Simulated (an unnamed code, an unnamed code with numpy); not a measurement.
# GaAs under biaxial strain, [001] free, part 3 of 3

How do the gap, the valleys and the masses of GaAs change in a film strained to its substrate, grown along [001]? The cell was relaxed beforehand at this level; its volume lies 0.6 % over that of the starting entry.

unnamed code; DFT r2SCAN, spin-orbit coupling, plane waves, PAW; PAW set soft_1.

So far, gap on the ground-state mesh (eV): step 2 (tight relaxation) 0.866; step 10 (band edges, strain -1 %) 0.918; step 12 (band edges, strain +1 %) 0.730; step 14 (band edges, strain -1.5 %) 0.942; step 16 (band edges, strain +1.5 %) 0.659.

### 18. Band edges, strain -2 %

Input file input.yaml:

```yaml
crystal:
  lattice:
    - [0.0, 2.7758267313, 2.8800703326]
    - [2.7758267313, 0.0, 2.8800703326]
    - [2.7758267313, 2.7758267313, 0.0]
  atoms:
    - { symbol: Ga, position: [0.0, 0.0, 0.0] }
    - { symbol: As, position: [0.75, 0.75, 0.75] }
kpoints:
  mp_grid: { grid: [6, 6, 6] }
hamiltonian:
  xc: r2scan
  pseudopotentials: { kind: paw_fr, paw: { folder: soft_1 } }
scf:
  occupations: { method: gaussian, width: 0.01 }
  n_extra_bands: 16
output:
  eigenvalues: true
  eigenstates:
    kpoints:
      - [0.0, 0.0, 0.0]
      - [0.0, 0.003534292, 0.003534292]
      - [0.003534292, 0.0, 0.003534292]
      - [0.003667019, 0.003667019, 0.0]
      - [0.002499122, 0.002499122, 0.004998244]
      - [-0.002499122, 0.002499122, 0.0]
      - [0.002592974, 0.005092096, 0.002499122]
      - [-0.002592974, -9.3852e-05, 0.002499122]
      [... 151 more points cut here ...]
magnetization:
  noncollinear: true
  spin_orbit: true
checkpoint:
  read: start.run
  write: ck
  compress: false
  write_wavefunctions: false
  write_every: 100000
```

Command:

```sh
dft run input.yaml --threads 4 --pin off --max-ram 16384MiB --backend cpu --events-out ev --progress --plain --runs-dir out
```

Numbers of over 12 decimals in the logs are rounded to 6 here.

The program printed:

```text
[...]
Crystal: 2 atoms, lattice volume = 44.383 Å³
Basis set: ecut = 500 eV, 1131 PW (Γ), exchange–correlation on 120×120×120 points (64 copies of the dense FFT grid, shifted against one another)
Bands: 44, of which v1, the nominal top of the filled ones, is band 28 counted from 1 (27 counted from 0)
Symmetry: 8 space group operations + 8 with time reversal
[...]
k-point 0: bands = [... 24 lower, 7.9934, 7.9934, 8.1093, 8.1093, 9.0762, 9.0762, 11.8503, 11.8503, ... 12 higher]
  k-point 1: bands = [... 24 lower, 7.3698, 7.3754, 7.6659, 7.6698, 10.0255, 10.0258, 12.4771, 12.4871, ... 12 higher]
  k-point 2: bands = [... 24 lower, 6.7598, 6.7614, 7.1152, 7.1178, 9.5567, 9.5582, 12.9007, 12.9027, ... 12 higher]
  k-point 29: bands = [... 24 lower, 5.2136, 5.2136, 5.2997, 5.2997, 9.8270, 9.8270, 10.1250, 10.1250, ... 12 higher]
[key lines of the parts left out:]
SCF converged after 3 iterations
Magnetization: |M| = 0.0000 μB,  M = (+0.0000, +0.0000, +0.0000) μB
Free energy (F): -8650.260606 eV
Fermi energy:    8.592753 eV
```

Elapsed: 30 s, on 4 threads of Arm Neoverse V1, shared host; peak memory 0.81 GiB.

Principal masses from central differences at 0.008 and 0.03 1/Å; none where several bands meet, where no mass tensor could be fitted or where the gap at the point is too small for a parabola. Band extrema:

| band | point | k1 | k2 | k3 | valleys in the zone | degeneracy | E - E_VBM (eV) | direct gap there (eV) | m1 (m_e) | m2 (m_e) | m3 (m_e) | DOS mass of one valley (m_e) | conductivity mass (m_e) | non-parabolicity (1/eV) |
| --- | --- | --- | --- | --- | --- | --- | --- | --- | --- | --- | --- | --- | --- | --- |
| conduction | Γ | 0 | 0 | 0 | 1 | 2 | 0.9668 | 0.9668 | 0.0563 | 0.0563 | 0.0621 | 0.0582 | 0.0581 | 1 |
| conduction | L | 0 | 0.5 | 0 | 4 | 2 | 1.218 | 2.426 | 0.103 | 0.119 | 1.66 | 0.273 | 0.16 | 0.4 |
| valence | Γ | 0 | 0 | 0 | 1 | 2 | 0 | 0.9668 | 0.0878 | 0.0878 | 0.307 | 0.133 | 0.115 | 8.5 |

The gap is 0.967 eV, +101 meV against the first member of the series.

### 19. Cell, strain +2 %

The cell differs from the one that the last finished run ended in (a 4.000 → 4.012 Å, b 4.000 → 4.012 Å, c 3.926 → 4.086 Å, α 60.6 → 59.4°, β 60.6 → 59.4°, γ 58.8 → 61.2°).

input.yaml, the sections that differ from step 18:

```yaml
crystal:
  lattice:
    - [0.0, 2.8891257815, 2.7839409804]
    - [2.8891257815, 0.0, 2.7839409804]
    - [2.8891257815, 2.8891257815, 0.0]
  atoms:
    - { symbol: Ga, position: [0.0, 0.0, 0.0] }
    - { symbol: As, position: [0.75, 0.75, 0.75] }
scf:
  occupations: { method: gaussian, width: 0.02 }
output:
  forces: true
  stress: true
  eigenvalues: true
# kpoints, hamiltonian, magnetization: as in step 18
# checkpoint: removed
```

The program printed:

```text
[...]
Crystal: 2 atoms, lattice volume = 46.475 Å³
Basis set: ecut = 500 eV, 1211 PW (Γ), exchange–correlation on 120×120×120 points (64 copies of the dense FFT grid, shifted against one another)
Bands: 36, of which v1, the nominal top of the filled ones, is band 28 counted from 1 (27 counted from 0)
Symmetry: 8 space group operations + 8 with time reversal
[...]
k-point 0: bands = [... 24 lower, 7.3469, 7.3469, 7.5063, 7.5063, 8.0939, 8.0939, 11.2196, 11.2196, ... 4 higher]
  k-point 1: bands = [... 24 lower, 6.7934, 6.7960, 7.0711, 7.0754, 9.2009, 9.2031, 11.8043, 11.8201, ... 4 higher]
  k-point 2: bands = [... 24 lower, 6.2195, 6.2206, 6.5488, 6.5517, 8.7971, 8.7979, 12.2446, 12.2447, ... 4 higher]
  k-point 29: bands = [... 24 lower, 4.4313, 4.4313, 4.5134, 4.5134, 8.9690, 8.9690, 9.0374, 9.0374, ... 4 higher]
[key lines of the parts left out:]
SCF converged after 7 iterations
Magnetization: |M| = 0.0000 μB,  M = (+0.0000, +0.0000, +0.0000) μB
Free energy (F): -8650.261954 eV
Fermi energy:    7.800052 eV
P = ⅓ Tr σ = -1.5612 GPa (-15.612 kbar)
```

Wall time 8.2 s (4 threads); peak memory 0.73 GiB.

With a free strain of -1.71 %, built into this cell, the stress on the free axis is gone.

### 20. Band edges, strain +2 %

input.yaml, the sections that differ from step 19:

```yaml
scf:
  occupations: { method: gaussian, width: 0.01 }
  n_extra_bands: 16
output:
  eigenvalues: true
  eigenstates:
    kpoints:
      - [0.0, 0.0, 0.0]
      - [0.0, 0.003678549, 0.003678549]
      - [0.003678549, 0.0, 0.003678549]
      - [0.003544624, 0.003544624, 0.0]
      - [0.002601127, 0.002601127, 0.005202254]
      - [-0.002601127, 0.002601127, 0.0]
      - [0.002506427, 0.005107555, 0.002601127]
      - [-0.002506427, 9.47e-05, 0.002601127]
      [... 151 more points cut here ...]
checkpoint:
  read: start.run
  write: ck
  compress: false
  write_wavefunctions: false
  write_every: 100000
# crystal, kpoints, hamiltonian, magnetization: as in step 19
```

The program printed:

```text
[...]
Crystal: 2 atoms, lattice volume = 46.475 Å³
Basis set: ecut = 500 eV, 1211 PW (Γ), exchange–correlation on 120×120×120 points (64 copies of the dense FFT grid, shifted against one another)
Bands: 44, of which v1, the nominal top of the filled ones, is band 28 counted from 1 (27 counted from 0)
Symmetry: 8 space group operations + 8 with time reversal
[...]
k-point 0: bands = [... 24 lower, 7.3468, 7.3468, 7.5061, 7.5061, 8.0938, 8.0938, 11.2196, 11.2196, ... 12 higher]
  k-point 1: bands = [... 24 lower, 6.7933, 6.7959, 7.0710, 7.0753, 9.2009, 9.2031, 11.8043, 11.8201, ... 12 higher]
  k-point 2: bands = [... 24 lower, 6.2194, 6.2205, 6.5487, 6.5516, 8.7971, 8.7979, 12.2446, 12.2447, ... 12 higher]
  k-point 29: bands = [... 24 lower, 4.4312, 4.4312, 4.5133, 4.5133, 8.9690, 8.9690, 9.0374, 9.0374, ... 12 higher]
[key lines of the parts left out:]
SCF converged after 3 iterations
Magnetization: |M| = 0.0000 μB,  M = (+0.0000, +0.0000, +0.0000) μB
Free energy (F): -8650.261954 eV
Fermi energy:    7.799988 eV
```

The job ended after 34 s (4 threads; peak memory 0.83 GiB).

Principal masses from central differences at 0.008 and 0.03 1/Å; none where several bands meet, where no mass tensor could be fitted or where the gap at the point is too small for a parabola. Band extrema:

| band | point | k1 | k2 | k3 | valleys in the zone | degeneracy | E - E_VBM (eV) | direct gap there (eV) | m1 (m_e) | m2 (m_e) | m3 (m_e) | DOS mass of one valley (m_e) | conductivity mass (m_e) | non-parabolicity (1/eV) |
| --- | --- | --- | --- | --- | --- | --- | --- | --- | --- | --- | --- | --- | --- | --- |
| conduction | Γ | 0 | 0 | 0 | 1 | 2 | 0.5877 | 0.5877 | 0.0361 | 0.0433 | 0.0433 | 0.0408 | 0.0406 | 1.4 |
| conduction | L | 0 | 0.5 | 0 | 4 | 2 | 1.07 | 2.231 | 0.102 | 0.114 | 1.66 | 0.268 | 0.157 | 0.39 |
| valence | Γ | 0 | 0 | 0 | 1 | 2 | 0 | 0.5877 | 0.0388 | 0.194 | 0.194 | 0.114 | 0.0831 | 9.4 |

The gap is 0.588 eV, -278 meV against the first member of the series.

### 21. The series

This step: DFT r2SCAN, spin-orbit coupling, plane waves, PAW; PAW set soft_1 (unnamed code with numpy post-processing).

In-plane strain imposed, axis 001 free. Series, by row:

| imposed strain | strain of the first free axis | strain of the second free axis | pressure (GPa) | volume (Å³/atom) | gap (eV) | VBM | CBM | electron conductivity mass (m_e) | hole conductivity mass (m_e) | next valence level below the top (eV) | next conduction valley above the bottom (eV) |
| --- | --- | --- | --- | --- | --- | --- | --- | --- | --- | --- | --- |
| -0.02 | 0.0168 | - | 1.81 | 22.19 | 0.9668 | Γ | Γ | 0.0581 | 0.115 | 0.1159 | 0.2511 |
| -0.015 | 0.01275 | - | 1.32 | 22.33 | 0.9423 | Γ | Γ | 0.0562 | - | 0.094 | 0.2889 |
| -0.01 | 0.0085 | - | 0.87 | 22.46 | 0.9183 | Γ | Γ | 0.0543 | - | 0.0669 | 0.3233 |
| -0.005 | 0.00425 | - | 0.43 | 22.59 | 0.8928 | Γ | Γ | 0.0522 | - | 0.0353 | 0.3552 |
| 0 | 0 | - | 0 | 22.73 | 0.8659 | Γ | Γ | 0.0501 | 0.436 | - | 0.3847 |
| 0.005 | -0.00425 | - | -0.41 | 22.86 | 0.7996 | Γ | Γ | 0.0479 | - | 0.038 | 0.4121 |
| 0.01 | -0.0085 | - | -0.81 | 22.98 | 0.7305 | Γ | Γ | 0.0456 | - | 0.0777 | 0.4374 |
| 0.015 | -0.01275 | - | -1.2 | 23.11 | 0.6594 | Γ | Γ | 0.0432 | - | 0.1182 | 0.461 |
| 0.02 | -0.01714 | - | -1.56 | 23.24 | 0.5877 | Γ | Γ | 0.0406 | 0.0831 | 0.1593 | 0.4823 |

### 22. Summary of results

* strain -2 %: gap 0.967 eV, electron conductivity mass 0.0581 mₑ
* strain -1.5 %: gap 0.942 eV, electron conductivity mass 0.0562 mₑ
* strain -1 %: gap 0.918 eV, electron conductivity mass 0.0543 mₑ
* strain -0.5 %: gap 0.893 eV, electron conductivity mass 0.0522 mₑ
* strain +0 %: gap 0.866 eV, electron conductivity mass 0.0501 mₑ
* strain +0.5 %: gap 0.800 eV, electron conductivity mass 0.0479 mₑ
* strain +1 %: gap 0.731 eV, electron conductivity mass 0.0456 mₑ
* strain +1.5 %: gap 0.659 eV, electron conductivity mass 0.0432 mₑ
* strain +2 %: gap 0.588 eV, electron conductivity mass 0.0406 mₑ

In words: Under compression the gap changes by +50 meV for each per cent of compression (line through 5 points, worst residual 1 meV). Under tension the gap changes by -139 meV for each per cent of tension (line through 5 points, worst residual 2 meV). At small strain the free axis responds with -0.85 times the imposed strain, which is −2C12/C11 in a cubic crystal. The strain splits the valence top: the next level lies 67 meV below it at -1 % and 78 meV below it at +1 %. The structure type is kept, and no dislocations or phase changes relieve the strain. Valleys keep the names that they have in the unstrained crystal. Masses in the series are curvatures where the edge is a single band and thermal averages where it is degenerate or crowded, so they are not all alike in kind. Semilocal functionals usually give gaps that are too small, and light masses that are too light along with them. The PAW files were made for PBE, whichever functional acts on the valence electrons.

[Launcher and loader lines and one remark on files are left out of these logs.]

[Logs are printed without paths, hosts, clocks, repeated set-up lines and the standing remarks that a program may print on its own settings, such as how far it seeks lower states.]

[Hosts, paths, dates, database ids (printed as entryN), source tags and the programs' standing remarks are cut or masked in the printed files.]
